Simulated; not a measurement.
# AlN (P6_3mc): Ag_Al, q = −1, part 2 of 2

Wanted: the geometry of Ag_Al at charge −1 in AlN (P6_3mc), and the states that it brings. We take a cell of 72 host atoms with 1 Al taken out and 1 Ag put in.

Plane-wave PAW DFT, r2SCAN; relaxation and single points of a defect supercell at fixed charge in a uniform background.

So far: Set-up; Relaxation, r2SCAN.

### 2. Relaxation, r2SCAN (continued)

Level of this step: plane-wave PAW DFT, r2SCAN; relaxation of all atoms of a defect supercell at fixed charge in a uniform background; PAW set soft_1.

Relaxation path:

| step | energy less that of the first step (eV) | largest force component (eV/Å) |
| --- | --- | --- |
| 1 | 0.0000 | 9.4500 |
| 2 | -4.4760 | 3.1533 |
| 3 | -5.6409 | 0.3221 |
| 4 | -5.6481 | 0.3607 |
| 5 | -5.6740 | 0.1840 |
| 6 | -5.6798 | 0.0241 |
| 7 | -5.6800 | 0.0154 |

The atoms that moved most (Å, from the sites as typed, ahead of the random displacement, the mean shift of all atoms taken out):

| atom | dx | dy | dz | length |
| --- | --- | --- | --- | --- |
| N43 | 0.012 | 0.269 | -0.077 | 0.280 |
| N11 | -0.227 | -0.145 | -0.077 | 0.280 |
| N35 | 0.218 | -0.126 | -0.092 | 0.268 |
| N40 | -0.011 | 0.006 | 0.255 | 0.255 |
| Al13 | -0.028 | -0.013 | 0.026 | 0.040 |
| Al45 | -0.002 | 0.031 | 0.025 | 0.040 |
| N15 | -0.019 | -0.008 | 0.026 | 0.033 |
| N47 | -0.002 | 0.021 | 0.025 | 0.033 |

The largest force component ends at 0.0154 eV/Å, within the tolerance of 0.02 eV/Å. The energy fell by 5.68 eV, counted from the randomly displaced start.

Neighbours of Ag34 at the end:

| atom | distance (Å) |
| --- | --- |
| N40 | 2.146 |
| N11 | 2.159 |
| N43 | 2.160 |
| N35 | 2.181 |
| N36 | 3.079 |
| Al9 | 3.087 |
| Al41 | 3.087 |
| Al13 | 3.093 |
| Al45 | 3.093 |
| Al42 | 3.094 |
| Al10 | 3.094 |
| Al37 | 3.099 |
| Al33 | 3.110 |
| Al2 | 3.123 |
| Al66 | 3.125 |
| Al26 | 3.132 |

### 3. Single point

Defect states can disperse in a cell of this size, so the energy is taken again at a 2×2×2 shifted mesh, on the relaxed structure. This run also reports how far each state near the gap is spread, and the spin density at the nuclei.

The sampling is now a 2×2×2 shifted mesh.

Contents of qm1_M1.point/input.yaml:

```yaml
crystal:
  checkpoint: "../qm1_M1.relax.run"
  host: checkpoint
total_charge: -1
basis:
  ecutwfc: 500
  xc_grid: 2
hamiltonian:
  xc: r2scan
  pseudopotentials: { kind: paw, paw: { folder: soft_1 } }
kpoints:
  mp_grid: { grid: [2, 2, 2], shift: [0.5, 0.5, 0.5] }
magnetization:
  spin_polarized: true
  initial_magnetization: 1
  spin_locking: { lock_magnetization: hard }
scf:
  occupations: { method: fermi_dirac, width: 0.01 }
  max_iter: 60
output:
  forces: true
  eigenvalues: true
  charged_corrections:
    epsilon: [4.49, 4.49, 4.72]
    static_epsilon: [8.15, 8.15, 9.65]
    defect_position: [0.444444, 0.555556, 0.499602]
  eigenstates: { localisation: true }
  populations: true
  efg: {}
checkpoint:
  read: "../qm1_M1.relax.run"
  write: "../qm1_M1.point.run"
  compress: false
  write_wavefunctions: false
  write_every: 100000
```

The run is started by

```bash
$ dft run input.yaml --threads 4 --pin off --max-ram 15073MiB --backend cpu --events-out ev --progress --plain --runs-dir out
```

Numbers of over 12 decimals in the logs are rounded to 6 here.

Log:

```text
[...]
crystal.checkpoint: the structure is that of <dir>, a `relax` run, at its step 7: its result, under r2scan at a charge of -1 e; 72 atoms read, 0 with a starting moment; crystal.structure_sha256 for this input is
Ag: output.efg is read without spin–orbit coupling, which moves field gradients at and beside such atoms by some per cent and up to a factor of two; PAW files take it under magnetization.noncollinear and magnetization.spin_orbit
[...]
Crystal: 72 atoms, lattice volume = 748.907 Å³
Basis set: ecut = 500 eV, 18913 PW (Γ), exchange–correlation on 144×144×150 points (8 copies of the dense FFT grid, shifted against one another)
Bands: 225, of which v1, the nominal top of the filled ones, is band 153 counted from 1 (152 counted from 0)
Symmetry: 1 space group operations
[...]
k-points: 4 of 8 (time reversal used)
[...]
Stability of the state it starts from, as read at its close in the collinear treatment: not read, because the mixer in use, unlike msr1, does not test its closes by its own steps (another_mixer); its run was given moments
Starting moments: Σ|m| = 1 μB on 72 of 72 sites; this step starts from the density that it was given
[...]
SCF iter  13: F=-40472.324156 eV  HF=-40472.324156 eV  |F-HF|=6.04e-10  |Δ(HF+E_count)|=   6.50e-9  Δρ=4.43e-7 (↑4.43e-7 ↓4.42e-7)  dr2=2.97e-9  dr2_τ=5.09e-11  dr2_m=1.15e-10  M=1.000 μB ∫|m|=1.154 μB  ethr=7.84e-12  ⟨swp⟩=3.0  Hψ=4272  notcnv=0
SCF 1 converged in 13 iterations: F = -40472.324156 eV  dr2 = 2.97e-9
[...]
this state was not tested for a lower state beside it, because the mixer in use, unlike msr1, does not test its closes by its own steps (another_mixer; see scf.mixing.algorithm and scf.lower_state_search)
SCF converged after 13 iterations
Magnetization: 1.0000 μB (153.0000 up, 152.0000 down)
Absolute magnetization: 1.1547 μB (∫|ρ↑−ρ↓|, with the PAW one-centre terms)
[...]
Per-site moments (μB) at R_I (Å): [(3.550339788753856e-5, 0.776498), (-0.000163054, 0.745328), (-7.683776808435446e-5, 0.776285), [... 69 left out ...]
Free energy (F): -40472.324156 eV
[...]
Internal energy: -40472.323764 eV  (E = F + TS)
E sigma→0 (E₀):  -40472.323960 eV
Entropy (-TS):   -0.000392 eV (-0.005 meV/atom)
Fermi energy:    8.581939 (↑ 10.484425, ↓ 8.581939) eV
[...]
--- Forces (eV/Å), atoms counted from 1 ---
  atom   1  Al     0.01600061    -0.02114135    -0.03080359
  atom   2  Al    -0.05034301     0.00185438    -0.02152813
  [... 6 atoms left out ...]
  atom   9  Al     0.01670169    -0.02127340     0.00948937
  [... 1 atom left out ...]
  atom  11  N     -0.02941463     0.07896345    -0.06780248
  [... 21 atoms left out ...]
  atom  33  Al     0.01713942    -0.00949236    -0.07966836
  atom  34  Ag     0.02068066    -0.00724904     0.01099669
  atom  35  N      0.07707621    -0.04986865     0.05232897
  atom  36  N     -0.03273089     0.02039185     0.02923712
  atom  37  Al     0.00632398    -0.00330478    -0.00897284
  [... 2 atoms left out ...]
  atom  40  N      0.00227400    -0.00203966     0.07025554
  atom  41  Al     0.02372281    -0.00448151     0.00652077
  [... 1 atom left out ...]
  atom  43  N     -0.08987659    -0.02178604    -0.06580714
  [... 29 atoms left out ...]
  max |Σ_I F_I| component: 2.80e-2 eV/Å
--- PAW observables at the nuclei: V_zz in 10²¹ V/m², potentials from the cell's mean, atoms counted from 1 ---
  [... 16 lines on atoms farther from the defect left out ...]
  atom   9  Al V_zz =    -0.911390   η = 0.5592   by run symmetry: allowed
            electrostatic potential = -1231.223845 V   contact ρ = 10108.245480 e/Å³   contact ρ_s (e/Å³): all electrons +0.009333, valence +0.008022
  [... 2 lines on atoms farther from the defect left out ...]
  atom  11  N  V_zz =    +2.330557   η = 0.2780   by run symmetry: allowed
[...]
atom  33  Al V_zz =    -1.181160   η = 0.2667   by run symmetry: allowed
[...]
atom  34  Ag V_zz =   +22.907556   η = 0.1540   by run symmetry: allowed
[...]
atom  35  N  V_zz =    +1.436717   η = 0.4915   by run symmetry: allowed
[...]
atom  36  N  V_zz =    +0.280712   η = 0.2469   by run symmetry: allowed
[...]
atom  37  Al V_zz =    +1.148272   η = 0.6838   by run symmetry: allowed
[...]
atom  40  N  V_zz =    +5.722438   η = 0.0048   by run symmetry: allowed
[...]
atom  41  Al V_zz =    -0.912927   η = 0.5580   by run symmetry: allowed
[...]
atom  43  N  V_zz =    +2.329427   η = 0.2772   by run symmetry: allowed
[...]
F Makov-Payne    = n/a  (the rows are of the electrons' constant alone; dft place-levels tells what screens the charge)
[...]
--- Band table (eV; the first three rows and the last of 8) ---
[...]
[... further k-points left out ...]
--- Löwdin populations: 72 sites ---
  site symbol       q [e]    m [muB]
     0     Al      1.8720     0.0000
     1     Al      1.8921    -0.0040
  [... 6 atoms left out ...]
     8     Al      1.8935    -0.0003
  [... 1 atom left out ...]
    10      N      6.1030     0.1057
  [... 21 atoms left out ...]
    32     Al      1.8933    -0.0005
    33     Ag     17.9979     0.2522
    34      N      6.1252     0.0545
    35      N      6.0636     0.0286
    36     Al      1.8836    -0.0062
  [... 2 atoms left out ...]
    39      N      5.9771     0.3751
    40     Al      1.8935    -0.0003
  [... 1 atom left out ...]
    42      N      6.1029     0.1059
  [... 29 atoms left out ...]
  spilling = 0.008347 (of n_electrons = 305.000000)
```

Wall time 4.2 min (4 threads of Arm Neoverse V1, shared host); peak memory 4.7 GiB; 16 min of CPU time.

The column dr2 measures how far the density is from self-consistency, as an energy; F and HF (Harris–Foulkes) agree once it is small.

Under r2SCAN at a 2×2×2 shifted mesh the largest force component on this structure is 0.09 eV/Å.

From eigenstates.tsv, first k-point; energies on the run's zero. The participation number counts the atoms that a state is spread over, of 72; bands count from 0.

| spin | band | energy (eV) | occupation | participation | largest share on | share |
| --- | --- | --- | --- | --- | --- | --- |
| down | 146 | 6.768 | 1.00 | 35.3 | N43 | 0.06 |
| down | 147 | 6.844 | 1.00 | 32.1 | N35 | 0.10 |
| down | 148 | 6.909 | 1.00 | 21.8 | N43 | 0.12 |
| down | 149 | 6.998 | 1.00 | 15.3 | Ag34 | 0.16 |
| down | 150 | 8.121 | 1.00 | 5.6 | Ag34 | 0.31 |
| down | 151 | 8.419 | 1.00 | 5.8 | N35 | 0.29 |
| down | 152 | 8.655 | 0.00 | 5.6 | Ag34 | 0.30 |
| down | 153 | 13.092 | 0.00 | 65.3 | Al61 | 0.02 |
| down | 154 | 13.141 | 0.00 | 62.8 | Al70 | 0.03 |
| down | 155 | 13.203 | 0.00 | 66.1 | Ag34 | 0.03 |
| down | 156 | 13.357 | 0.00 | 62.1 | Al22 | 0.03 |
| up | 147 | 6.809 | 1.00 | 30.4 | N35 | 0.10 |
| up | 148 | 6.865 | 1.00 | 25.9 | N43 | 0.11 |
| up | 149 | 6.938 | 1.00 | 18.5 | N11 | 0.13 |
| up | 150 | 7.839 | 1.00 | 6.9 | Ag34 | 0.28 |
| up | 151 | 7.970 | 1.00 | 6.0 | Ag34 | 0.29 |
| up | 152 | 8.283 | 1.00 | 5.9 | N35 | 0.28 |
| up | 153 | 13.081 | 0.00 | 65.5 | Al54 | 0.02 |
| up | 154 | 13.132 | 0.00 | 65.0 | Al70 | 0.02 |
| up | 155 | 13.165 | 0.00 | 64.7 | Ag34 | 0.03 |
| up | 156 | 13.351 | 0.00 | 62.3 | Al22 | 0.03 |
| up | 157 | 13.441 | 0.00 | 61.6 | Al29 | 0.03 |

Under r2SCAN at the first k-point of a 2×2×2 shifted mesh, the highest filled state is spin down, spread over 6 of 72 atoms, and the lowest empty one, 0.24 eV above it, is spin down, spread over 6 of 72 atoms.

Valence electrons by atom (Löwdin), nearest atoms first, with the excess over far atoms of the same element, which can also hold differences between inequivalent host sites (the log counts sites from 0):

| atom | distance from the centre (Å) | electrons | excess |
| --- | --- | --- | --- |
| Ag34 | 0.03 | 17.998 | - |
| N35 | 2.15 | 6.125 | 0.048 |
| N40 | 2.15 | 5.977 | -0.100 |
| N43 | 2.17 | 6.103 | 0.026 |
| N11 | 2.17 | 6.103 | 0.026 |
| N36 | 3.07 | 6.064 | -0.013 |
| Al37 | 3.09 | 1.884 | 0.013 |
| Al33 | 3.09 | 1.893 | 0.023 |

The largest moments in the atoms' spheres: Ag34 0.26, N40 0.24, N43 0.07, N11 0.07, N35 0.04, N36 0.02 μB.

Isotropic hyperfine couplings from the contact spin densities (Fermi contact term with core polarisation, no dipolar part), the largest:

| atom | isotope | distance from the centre (Å) | contact spin density (e/Å³) | A (MHz) |
| --- | --- | --- | --- | --- |
| Ag34 | 107Ag | 0.03 | -2.22 | 59.9 |
| N40 | 14N | 2.15 | 0.502 | 24.0 |
| Al37 | 27Al | 3.09 | -0.0837 | -14.4 |
| Al13 | 27Al | 3.11 | -0.0808 | -14.0 |
| Al45 | 27Al | 3.11 | -0.0808 | -14.0 |
| Al38 | 27Al | 4.97 | 0.0439 | 7.6 |
| N36 | 14N | 3.07 | 0.130 | 6.2 |
| N43 | 14N | 2.17 | 0.0948 | 4.5 |
| N11 | 14N | 2.17 | 0.0948 | 4.5 |
| Al33 | 27Al | 3.09 | 0.0234 | 4.0 |

From the caveats of place-levels on the r2SCAN run of this state at a 2×2×2 shifted mesh, each cut to its opening words:

- charge −1 (1 μB): it parts from the run at its places by a charge that spreads by about 1.6 Å along one vector (1.4 Å or more is wide), by its potential at epsilon [4.49, 4.49, [...]
- charge −1 (1 μB): flagged: stability check not made

### 4. Summary of results

```json
{
 "charge": "−1",
 "total moment": "1.00 μB, locked in the input",
 "energy gained in the first finished relaxation of this state as set up": "5.68 eV, from the randomly displaced start",
 "largest displacement from the ideal sites": "0.28 Å",
 "neighbours of Ag34": "N 2.15, N 2.16, N 2.16, N 2.18, N 3.08, Al 3.09, Al 3.09, Al 3.09, Al 3.09, Al 3.09, Al 3.09, Al 3.10, Al 3.11, Al 3.12 Å",
 "correction by place-levels, image charge and alignment (r2SCAN)": "0.02 eV",
 "move of Ag34 off its site": "0.03 Å",
 "highest filled state at the first k-point": "spin down, spread over 6 of 72 atoms",
 "lowest empty state at the first k-point": "0.24 eV above it, spin down, spread over 6 of 72 atoms",
 "largest moment in an atom's sphere": "0.26 μB on Ag34; 1 other comes within a tenth of that",
 "largest contact hyperfine coupling": "60 MHz (107Ag, Ag34)"
}
```

**Reading.** At charge −1 the cell relaxes by 5.68 eV from its start (a figure that depends in part on that start) in its first finished relaxation; after the last one (r2SCAN) atoms stand up to 0.28 Å from the ideal sites; at the first k-point the highest filled state is spread over 6 of 72 atoms and the lowest empty one lies 0.24 eV above it. place-levels (r2SCAN) holds charge −1 at 1 μB, and puts (0/−1) at 1.44 eV and (−1/−2) at 2.11 eV above the valence top, with a gap of 4.88 eV. The energy fell by 5.680 eV from the randomly displaced start; against the sites as typed, N43 ends farthest off, by 0.28 Å, once the mean shift is taken out. Against a neutral run at the same places, place-levels reads the difference in charge as wide (1.56 Å where it is widest against the cell, wide from 1.40 Å); the carrier so read can be that of either run. Keep in mind: r2SCAN makes the gap too small and tends to spread out bound carriers; spin–orbit coupling, which can matter with heavy atoms, is left out.

[Logs are printed without paths, hosts, clocks, repeated set-up lines and the standing remarks that a program may print on its own settings, such as how far it seeks lower states.]

[Hosts, paths, dates, database ids (printed as entryN), source tags and the programs' standing remarks are cut or masked in the printed files.]

[A defect's name tells the site on which it was built; relaxed atoms can leave that site.]

[For some hosts the program warned that the k-mesh of the response run may be too coarse for force constants and the static dielectric constant; such warnings are not shown here.]
